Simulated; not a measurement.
# Collinear magnetic orders of Pd in P6_3/mmc, not its usual structure

Wanted: the moments of Pd in P6_3/mmc, not its usual structure and the energy of each order that was tried.

Method: PBEsol; plane-wave spin-polarised DFT, collinear, default PAW files, self-consistent single point.

This is not the structure that Pd takes at ambient pressure and room temperature (fcc); it is a model or a phase of other conditions.

### 1. Starting point

It takes space group P6_3/mmc (No. 194, hexagonal). The conventional cell has a = 2.763 Å, b = 2.763 Å, c = 9.118 Å, α = 90.00°, β = 90.00°, γ = 120.00°. Pd has 12 Pd at 2.76 to 2.78 Å nearest. Nearest to Pd lie 12 Pd at 2.76 to 2.78 Å.

As a file:

```cif
data_structure
_symmetry_space_group_name_H-M 'P6_3/mmc'
_symmetry_Int_Tables_number 194
_cell_length_a 2.7626
_cell_length_b 2.7626
_cell_length_c 9.1184
_cell_angle_alpha 90.000
_cell_angle_beta 90.000
_cell_angle_gamma 120.000
_cell_volume 60.27
loop_
_atom_site_label
_atom_site_type_symbol
_atom_site_symmetry_multiplicity
_atom_site_Wyckoff_symbol
_atom_site_fract_x
_atom_site_fract_y
_atom_site_fract_z
_atom_site_occupancy
Pd1 Pd 2 a 0.00000 0.00000 0.00000 1
Pd2 Pd 2 c 0.33333 0.66667 0.25000 1
```

### 2. Run 1 (ferro ++++)

The density is converged from the given moments; the state reached depends on that start.

All moments start parallel, the simplest order.

Input file input.yaml:

```yaml
crystal:
  lattice:
    - [2.7625616691, 0.0, 0.0]
    - [-1.3812808346, 2.392448585, 0.0]
    - [0.0, 0.0, 9.11839409]
  atoms:
    - { symbol: Pd, position: [0.0, 0.0, 0.0], spin: 0.6 }
    - { symbol: Pd, position: [0.33333333, 0.66666667, 0.25], spin: 0.6 }
    - { symbol: Pd, position: [0.0, 0.0, 0.5], spin: 0.6 }
    - { symbol: Pd, position: [0.66666667, 0.33333333, 0.75], spin: 0.6 }
magnetization:
  spin_polarized: true
kpoints:
  mp_grid: { grid: [18, 18, 6] }
hamiltonian:
  xc: pbesol
scf:
  occupations: { method: fermi_dirac, width: 0.1 }
  lower_state_search: "off"
checkpoint:
  write: ground.run
  compress: false
  write_wavefunctions: false
  write_every: 100000
```

On the command line:

```sh
$ dft run input.yaml --threads 2 --pin off --max-ram 5120MiB --backend cpu --events-out ev --progress --plain --runs-dir out
```

Numbers of over 12 decimals in the logs are rounded to 6 here.

Output:

```text
Engine: dft, aarch64-unknown-linux-gnu
Pseudopotentials: kind: paw
Pseudopotential: Pd, paw, valence charge 18, recommended cutoff 420 eV (normal), Pd.paw
Functional definition: PBEsol
  exchange = pbesol_x
  correlation = pbesol_c
Crystal: 4 atoms, lattice volume = 60.266 Å³
Basis set: ecut = 420 eV, 1177 PW (Γ)
Bands: 45, of which v1, the nominal top of the filled ones, is band 36 counted from 1 (35 counted from 0)
Symmetry: 24 space group operations
Space group: P63/mmc (ITA 194), of the structure as read, at distance tolerance 3.9e-5 Å
Magnetic group: BNS 194.263 (UNI 1493), of the structure as read, at distance tolerance 3.9e-5 Å
k-points: 148 of 1944
Non-local potential: Pd, projectors of the file, l = 0: 2, l = 1: 2, l = 2: 2, l = 3: 1
PAW form: soft (Blöchl's): semilocal exchange-correlation on the pseudo side does not see the compensation charge
PAW frozen core: Pd, regenerated for the run's functional, and the local potential with it (the file was generated under x = pbe(κ = 0.804, μ = 0.219515), c = pbe(β = 0.066725))
PAW one-centre angular grid: Pd, 590 points (default); XC on 64 Gauss nodes
Initial density: superposition of atomic densities (chi_scale 0.1, normalization cell)
Starting moments: Σ|m| = 2.4 μB on 4 of 4 sites
Initial wavefunctions: pseudopotential atomic-orbital guess
Functional: x = pbesol(κ = 0.804, μ = 0.123457), c = pbesol(β = 0.046)
SCF iter   1: F=—  HF=-27631.132428 eV  |F-HF|=—  |Δ(HF+E_count)|=         —  Δρ=9.53e-2 (↑9.53e-2 ↓7.29e-2)  dr2=1.69e1  dr2_m=1.40e-1  M=1.534 μB ∫|m|=1.567 μB  β_m=0.30  ethr=3.10e-3  ⟨swp⟩=6.0  Hψ=50379  notcnv=0  defer=151
preconditioner: auto → Kerker (q_TF=auto, 2.810 Å⁻¹)  [metal: Δε(μ)=0.001 eV  Ē_g=9.572 eV  σ=0.100 eV  W_gap=0.00  n_scr=26 (ndim 8)  ℏωp=30.3 eV  f_vac=0.000  D(μ)=6.91/eV (n_scr^D=84)]
spin=Collinear: Kerker preconditioning applied to the charge; magnetization (m = ρ↑ − ρ↓) channel mixes plain (no charge-response kernel on spin).
SCF iter   2: F=—  HF=-27628.095465 eV  |F-HF|=—  |Δ(HF+E_count)|=    3.04e0  Δρ=5.68e-2 (↑5.68e-2 ↓4.15e-2)  dr2=5.67e0  dr2_m=8.65e-2  M=1.423 μB ∫|m|=1.477 μB  β_m=0.30  ethr=3.10e-3  ⟨swp⟩=2.0  Hψ=23398  notcnv=0  defer=499
SCF iter   3: F=—  HF=-27626.609632 eV  |F-HF|=—  |Δ(HF+E_count)|=    1.49e0  Δρ=2.16e-2 (↑1.54e-2 ↓2.16e-2)  dr2=2.30e-1  dr2_m=6.02e-2  M=1.300 μB ∫|m|=1.366 μB  β_m=0.30  ethr=3.10e-3  ⟨swp⟩=2.5  Hψ=23097  notcnv=0  defer=500
SCF iter   4: F=—  HF=-27626.601862 eV  |F-HF|=—  |Δ(HF+E_count)|=   7.77e-3  Δρ=9.94e-3 (↑9.94e-3 ↓8.52e-3)  dr2=1.77e-2  dr2_m=4.28e-2  M=1.214 μB ∫|m|=1.284 μB  β_m=0.30  ethr=3.19e-4  ⟨swp⟩=2.0  Hψ=27228  notcnv=0  defer=579
SCF iter   5: F=—  HF=-27626.607607 eV  |F-HF|=—  |Δ(HF+E_count)|=   5.75e-3  Δρ=7.79e-3 (↑7.62e-3 ↓7.79e-3)  dr2=2.74e-3  dr2_m=3.12e-2  M=1.138 μB ∫|m|=1.210 μB  β_m=0.30  ethr=2.45e-5  ⟨swp⟩=2.2  Hψ=17075  notcnv=0  defer=579
SCF iter   6: F=—  HF=-27626.611454 eV  |F-HF|=—  |Δ(HF+E_count)|=   3.85e-3  Δρ=6.66e-3 (↑6.55e-3 ↓6.66e-3)  dr2=1.52e-3  dr2_m=2.32e-2  M=1.072 μB ∫|m|=1.144 μB  β_m=0.30  ethr=3.80e-6  ⟨swp⟩=1.0  Hψ=12741  notcnv=0  defer=579
SCF iter   7: F=—  HF=-27626.614430 eV  |F-HF|=—  |Δ(HF+E_count)|=   2.98e-3  Δρ=5.76e-3 (↑5.76e-3 ↓5.58e-3)  dr2=8.10e-5  dr2_m=1.77e-2  M=1.012 μB ∫|m|=1.083 μB  β_m=0.30  ethr=2.12e-6  ⟨swp⟩=2.5  Hψ=21366  notcnv=0  defer=579
SCF iter   8: F=—  HF=-27626.616773 eV  |F-HF|=—  |Δ(HF+E_count)|=   2.34e-3  Δρ=5.05e-3 (↑5.05e-3 ↓5.00e-3)  dr2=3.15e-5  dr2_m=1.39e-2  M=0.956 μB ∫|m|=1.026 μB  β_m=0.30  ethr=1.13e-7  ⟨swp⟩=2.1  Hψ=19183  notcnv=0  defer=579
SCF iter   9: F=—  HF=-27626.618638 eV  |F-HF|=—  |Δ(HF+E_count)|=   1.87e-3  Δρ=4.51e-3 (↑4.49e-3 ↓4.51e-3)  dr2=1.51e-6  dr2_m=1.12e-2  M=0.905 μB ∫|m|=0.972 μB  β_m=0.30  ethr=4.38e-8  ⟨swp⟩=2.1  Hψ=22269  notcnv=0  defer=579
SCF iter  10: F=—  HF=-27626.620198 eV  |F-HF|=—  |Δ(HF+E_count)|=   1.56e-3  Δρ=4.09e-3 (↑4.06e-3 ↓4.09e-3)  dr2=1.72e-6  dr2_m=9.17e-3  M=0.857 μB ∫|m|=0.922 μB  β_m=0.30  ethr=2.09e-9  ⟨swp⟩=2.8  Hψ=26136  notcnv=0  defer=579
[...]
spin-set hold released at iteration 10 (site moments contracting): the magnetisation degrees of freedom join the quasi-Newton model from the next iteration; the mixer history was flushed
[...]
SCF iter  12: F=—  HF=-27626.625160 eV  |F-HF|=—  |Δ(HF+E_count)|=   3.66e-3  Δρ=2.71e-3 (↑2.71e-3 ↓2.70e-3)  dr2=3.55e-6  dr2_m=4.04e-3  M=0.656 μB ∫|m|=0.708 μB  β_m=0.45  ethr=2.09e-9  ⟨swp⟩=3.0  Hψ=30063  notcnv=0  defer=579
SCF iter  13: F=—  HF=-27626.629546 eV  |F-HF|=—  |Δ(HF+E_count)|=   4.39e-3  Δρ=1.16e-3 (↑1.08e-3 ↓1.16e-3)  dr2=2.68e-4  dr2_m=6.50e-4  M=0.333 μB ∫|m|=0.364 μB  β_m=0.74  ethr=2.09e-9  ⟨swp⟩=4.2  Hψ=39711  notcnv=0  defer=579
SCF iter  14: F=—  HF=-27626.630497 eV  |F-HF|=—  |Δ(HF+E_count)|=   9.52e-4  Δρ=6.68e-4 (↑6.68e-4 ↓6.35e-4)  dr2=3.86e-5  dr2_m=2.28e-4  M=0.199 μB ∫|m|=0.218 μB  β_m=0.87  ethr=2.09e-9  ⟨swp⟩=3.1  Hψ=30994  notcnv=0  defer=579
SCF iter  15: F=—  HF=-27626.631028 eV  |F-HF|=—  |Δ(HF+E_count)|=   5.31e-4  Δρ=1.77e-4 (↑1.62e-4 ↓1.77e-4)  dr2=1.02e-4  dr2_m=1.75e-6  M=0.006 μB ∫|m|=0.007 μB  β_m=0.84  ethr=2.09e-9  ⟨swp⟩=3.7  Hψ=35395  notcnv=0  defer=579
SCF iter  16: F=—  HF=-27626.631024 eV  |F-HF|=—  |Δ(HF+E_count)|=   4.16e-6  Δρ=2.92e-5 (↑2.64e-5 ↓2.92e-5)  dr2=1.49e-6  dr2_m=6.21e-8  M=0.001 μB ∫|m|=0.001 μB  β_m=0.77  ethr=2.09e-9  ⟨swp⟩=2.1  Hψ=23511  notcnv=0  defer=579
iter 17 did not close the SCF: its close was put off for a magnetic moment that had not settled (scf_convergence_deferred on its scf_iter line)
SCF iter  17: F=-27626.631024 eV  HF=-27626.631024 eV  |F-HF|=3.03e-9  |Δ(HF+E_count)|=   1.41e-7  Δρ=7.10e-6 (↑5.42e-6 ↓7.10e-6)  dr2=1.93e-8  dr2_m=1.27e-8  M=-0.001 μB ∫|m|=0.001 μB  β_m=0.86  ethr=1.39e-10  ⟨swp⟩=1.5  Hψ=35519  notcnv=0
iter 18 did not close the SCF: its close was put off for a magnetic moment that had not settled (scf_convergence_deferred on its scf_iter line)
SCF iter  18: F=-27626.631024 eV  HF=-27626.631024 eV  |F-HF|=3.42e-10  |Δ(HF+E_count)|=   1.21e-8  Δρ=1.44e-6 (↑1.44e-6 ↓1.43e-6)  dr2=9.42e-10  dr2_m=7.46e-10  M=-0.000 μB ∫|m|=0.000 μB  β_m=0.93  ethr=2.68e-11  ⟨swp⟩=1.0  Hψ=35763  notcnv=0
SCF iter  19: F=-27626.631024 eV  HF=-27626.631024 eV  |F-HF|=2.18e-11  |Δ(HF+E_count)|=  8.95e-10  Δρ=4.05e-7 (↑4.05e-7 ↓3.05e-7)  dr2=9.40e-11  dr2_m=4.61e-11  M=-0.000 μB ∫|m|=0.000 μB  ethr=1.31e-12  ⟨swp⟩=1.0  Hψ=36244  notcnv=0
WARN: the starting moments were not kept: the SCF closed with an absolute magnetisation of 4.3e-5 μB, where they sum to 2.4 μB in size (4 sites). That is at most 0.1 of that sum. Measured as dr2_m measures the in/out step, that magnetisation stands 3.7e-10 eV from none, at or under the dr2_threshold of 1.0e-7 eV: it is no larger than a step whose dr2_m would equal this threshold. The system may hold no moment; this S [...]
SCF 1 converged in 19 iterations: F = -27626.631024 eV  dr2 = 9.40e-11
  greatest PAW one-centre occupation: 0.999 electrons in one spin orbital (limit 2), on the Pd atom at site 2 (counted from 0), in its partial waves of l = 0
SCF converged after 19 iterations
Magnetization: -0.0000 μB (36.0000 up, 36.0000 down)
Absolute magnetization: 0.0000 μB (∫|ρ↑−ρ↓|, with the PAW one-centre terms)
Spin contamination: 0.0000 ħ² per cell (⟨S²⟩ above its minimum at these occupations)
Per-site moments (μB) at R_I (Å): [(-1.3079103190222287e-5, 1.139557), (-7.8896245243125e-6, 1.139557), (-1.3079103190235117e-5, 1.139557), (-7.889624524184705e-6, 1.139557)]
Free energy (F): -27626.631024 eV
Harris-Foulkes:  -27626.631024 eV  (|F-HF|=2.18e-11)
Internal energy: -27626.367830 eV  (E = F + TS)
E sigma→0 (E₀):  -27626.499427 eV
Entropy (-TS):   -0.263194 eV (-65.798 meV/atom)
Fermi energy:    19.131970 eV
--- Per-component energies (eV) ---
  E_band       = -590.972791
  E_kinetic    = 2051.180806
  E_local      = -7113.630279  (includes V_loc(G=0)·N_el)
  E_nonlocal   = 877.301299
  E_hartree    = 2877.583548
  E_xc         = -669.558460
  E_vxc        = -843.130141  (∫ρ·V_xc dr)
  E_paw        = -14739.041324  (= ΣΔE_a)
  E_vpaw       = -1317.862778  (= ΣTr[D̂ρ^β])
  E_aug_tail   = 0.000898  (compensation charges beyond the density's cutoff)
  E_ewald      = -10911.414414
  E_core_change = 1.210096  (= ΣΔE_core)
  E_smearing   = -0.263194  (= −TS)
  E_closure    = 0.000000  (closes the sum)
  Σ components = -27626.631024   (vs F -27626.631024, Δ=0.00e0)
```

Wall time 29 s (2 threads of Arm Neoverse V2, shared host); peak memory 0.67 GiB; 57 s of CPU time.

Reading the cycles: dr2 is the Hartree energy of the density residual (eV), the measure of convergence; HF is the Harris–Foulkes estimate of the energy, which meets the free energy F at convergence.

The site moment vanishes on all atoms.

The run ends non-magnetic by the rule used here (no moment over 0.15 μB; the largest is 0.000).

### 3. Start 2: antiferro +−+−

Opposed moments come next; the k mesh has the same density, so that energies compare.

input.yaml, the sections that differ from step 2:

```yaml
crystal:
  lattice:
    - [2.7625616691, 0.0, 0.0]
    - [-1.3812808346, 2.392448585, 0.0]
    - [0.0, 0.0, 9.11839409]
  atoms:
    - { symbol: Pd, position: [0.0, 0.0, 0.0], spin: 0.6 }
    - { symbol: Pd, position: [0.33333333, 0.66666667, 0.25], spin: -0.6 }
    - { symbol: Pd, position: [0.0, 0.0, 0.5], spin: 0.6 }
    - { symbol: Pd, position: [0.66666667, 0.33333333, 0.75], spin: -0.6 }
# magnetization, kpoints, hamiltonian, scf, checkpoint: as in step 2
```

Output:

```text
[...]
Crystal: 4 atoms, lattice volume = 60.266 Å³
Basis set: ecut = 420 eV, 1177 PW (Γ)
Bands: 45, of which v1, the nominal top of the filled ones, is band 36 counted from 1 (35 counted from 0)
[... 1 set-up line as in the run before ...]
[...]
k-points: 148 of 1944
[...]
Starting moments: Σ|m| = 2.4 μB on 4 of 4 sites
Starting magnetic order: compensated ferrimagnet; no operation exchanges its spin sublattices
[...]
SCF iter   1: F=—  HF=-27631.062042 eV  |F-HF|=—  |Δ(HF+E_count)|=         —  Δρ=8.81e-2 (↑8.79e-2 ↓8.81e-2)  dr2=1.70e1  dr2_m=4.33e-1  M=-0.007 μB ∫|m|=0.859 μB  β_m=0.30  ethr=3.10e-3  ⟨swp⟩=5.8  Hψ=49289  notcnv=0  defer=194
[...]
SCF iter  18: F=-27626.631024 eV  HF=-27626.631024 eV  |F-HF|=1.09e-11  |Δ(HF+E_count)|=  7.28e-11  Δρ=1.23e-7 (↑1.23e-7 ↓1.20e-7)  dr2=2.98e-11  dr2_m=2.19e-12  M=-0.000 μB ∫|m|=0.000 μB  ethr=1.00e-12  ⟨swp⟩=1.0  Hψ=27238  notcnv=0
[...]
SCF 1 converged in 18 iterations: F = -27626.631024 eV  dr2 = 2.98e-11
[...]
SCF converged after 18 iterations
Magnetization: -0.0000 μB (36.0000 up, 36.0000 down)
Absolute magnetization: 0.0000 μB (∫|ρ↑−ρ↓|, with the PAW one-centre terms)
[...]
Per-site moments (μB) at R_I (Å): [(-4.80630527998688e-7, 1.139557), (-3.36607960608106e-7, 1.139557), (-4.806305279839924e-7, 1.139557), (-3.366079605075436e-7, 1.139557)]
Free energy (F): -27626.631024 eV
[...]
Internal energy: -27626.367830 eV  (E = F + TS)
E sigma→0 (E₀):  -27626.499427 eV
Entropy (-TS):   -0.263194 eV (-65.798 meV/atom)
Fermi energy:    19.131970 eV
[...]
```

It took 26 s on 2 threads; peak memory 0.69 GiB; 51 s of CPU time.

The site moment vanishes on all atoms.

The run ends non-magnetic by the rule used here (no moment over 0.15 μB; the largest is 0.000).

### 4. Summary of results

| Item | Value |
| --- | --- |
| lowest state found | non-magnetic |
| starts that kept a moment | 0 of 2 |

None of the 2 starts keeps a moment, so these runs find no magnetism at this level; orders in larger cells may still exist. The runs' energies spread over under 0.001 meV an atom.

What this leaves open: Only free energies at a smearing of 0.1 eV are compared; with states at the Fermi level the differences shift at zero width. Only 1 distinct end states were reached, which is no proof of the ground state: further patterns and wavevectors are not in the ranking. The cell is a computed entry of a database, at its computed volume; whether it is the phase that this substance takes at low temperature was not checked, so the results belong to this structure alone. The program's own search for lower states was off in the run that this rests on.

[Logs and program files are shortened in this print: banners, set-up blocks, solver, clock and traceback lines can be left out without a mark of their own.]

[Logs are printed without paths, hosts, clocks, repeated set-up lines and the standing remarks that a program may print on its own settings, such as how far it seeks lower states.]

[Hosts, paths, dates, database ids (printed as entryN), source tags and the programs' standing remarks are cut or masked in the printed files.]

[Where a cell is said to come from a database of computed structures, the database is the Materials Project.]
